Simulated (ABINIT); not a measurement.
Related calculations, starting from AlAs (F-43m).

```
Al As
1.0
     0.00000    2.83040    2.83040
     2.83040    0.00000    2.83040
     2.83040    2.83040    0.00000
Al As
1 1
Direct
  0.00000 0.00000 0.00000
  0.25000 0.25000 0.25000
```

The cell and positions come from the Crystallography Open Database and are kept as given unless a step says otherwise.

One G0W0 run on LDA (4×4×4 mesh, 261 bands, screening to 244.9 eV, Godby-Needs plasmon pole) corrected all points of the mesh. The rows give the highest filled level at some of them and its correction, each set counted from its own valence top. Program: ABINIT 10.8.3.

| k point | LDA level (eV) | correction (eV) |
| --- | --- | --- |
| (-0.250, 0.500, 0.250) | -2.837 | -0.194 |
| (0.500, 0.500, 0.000) | -2.174 | -0.199 |
| (0.500, 0.250, 0.000) | -1.615 | -0.154 |
| (-0.250, 0.250, 0.000) | -0.8978 | -0.094 |
| (0.500, 0.000, 0.000) | -0.8239 | -0.095 |
| (0.250, 0.000, 0.000) | -0.4783 | -0.053 |
| Γ | 0 | 0.000 |

Fit the values against the LDA level by a straight line and predict the withheld point, (0.250, 0.250, 0.000) (LDA level = -1.343). How good is the prediction?

Least squares: the means are x = -1.261 and y = -0.113 eV; Σ(x − x̄)(y − ȳ) = 0.4243 and Σ(x − x̄)² = 5.97, so the slope is 0.07107.

correction: -0.023 +0.0711 x eV, with an r.m.s. residual of 0.019 eV. It predicts -0.118 eV; the run gave -0.126 eV, a miss of −0.008 eV, 4 % of the range of the series. The prediction is good.

A rigid shift has slope zero. Here the highest filled band is stretched by 7.1 %, and over these points the correction spans 0.20 eV.

Limits: not at the basis limit; no spin-orbit coupling; coarse k mesh.

Wall times in the study that this comes from, which may hold more runs than are used here (ABINIT, LDA, AlAs, 2 atoms, cutoff 44 Ha), all on 8 MPI ranks of Arm Neoverse V2, shared host:

| run | k-mesh | bands | screening cutoff | frequencies | wall time |
| --- | --- | --- | --- | --- | --- |
| SCF | 6×6×6 | – | – | – | 6.6 s |
| states at fixed density | 4×4×4 | 269 | – | – | 47 s |
| screening | 4×4×4 | 261 | 9 Ha | plasmon pole | 69 s |
| G0W0 self-energy | 4×4×4 | 261 | 9 Ha | plasmon pole | 4 min |

Each time is that of one step. Some steps read the files of earlier runs, which need not all be listed here.

[Paths, hosts, dates, memory and timing lines, banners, echoed tables and standing remarks are left out of the program output.]

[Logs are printed without paths, hosts, clocks, repeated set-up lines and the standing remarks that a program may print on its own settings, such as how far it seeks lower states.]

[Runs of the session that timed out or met a known fault of the program may be left out.]

[Hosts, paths, dates, database ids (printed as entryN), source tags and the programs' standing remarks are cut or masked in the printed files.]

[G0W0 gaps are taken among the corrected bands and points alone; a level outside them can change the order at an edge.]

[Where the unnamed code stands beside ABINIT at settings called matched, ABINIT's density can come from a denser mesh and the files from another edition; pairs whose starting gaps differed by over 0.03 eV were left out, so agreement reads better than it is.]
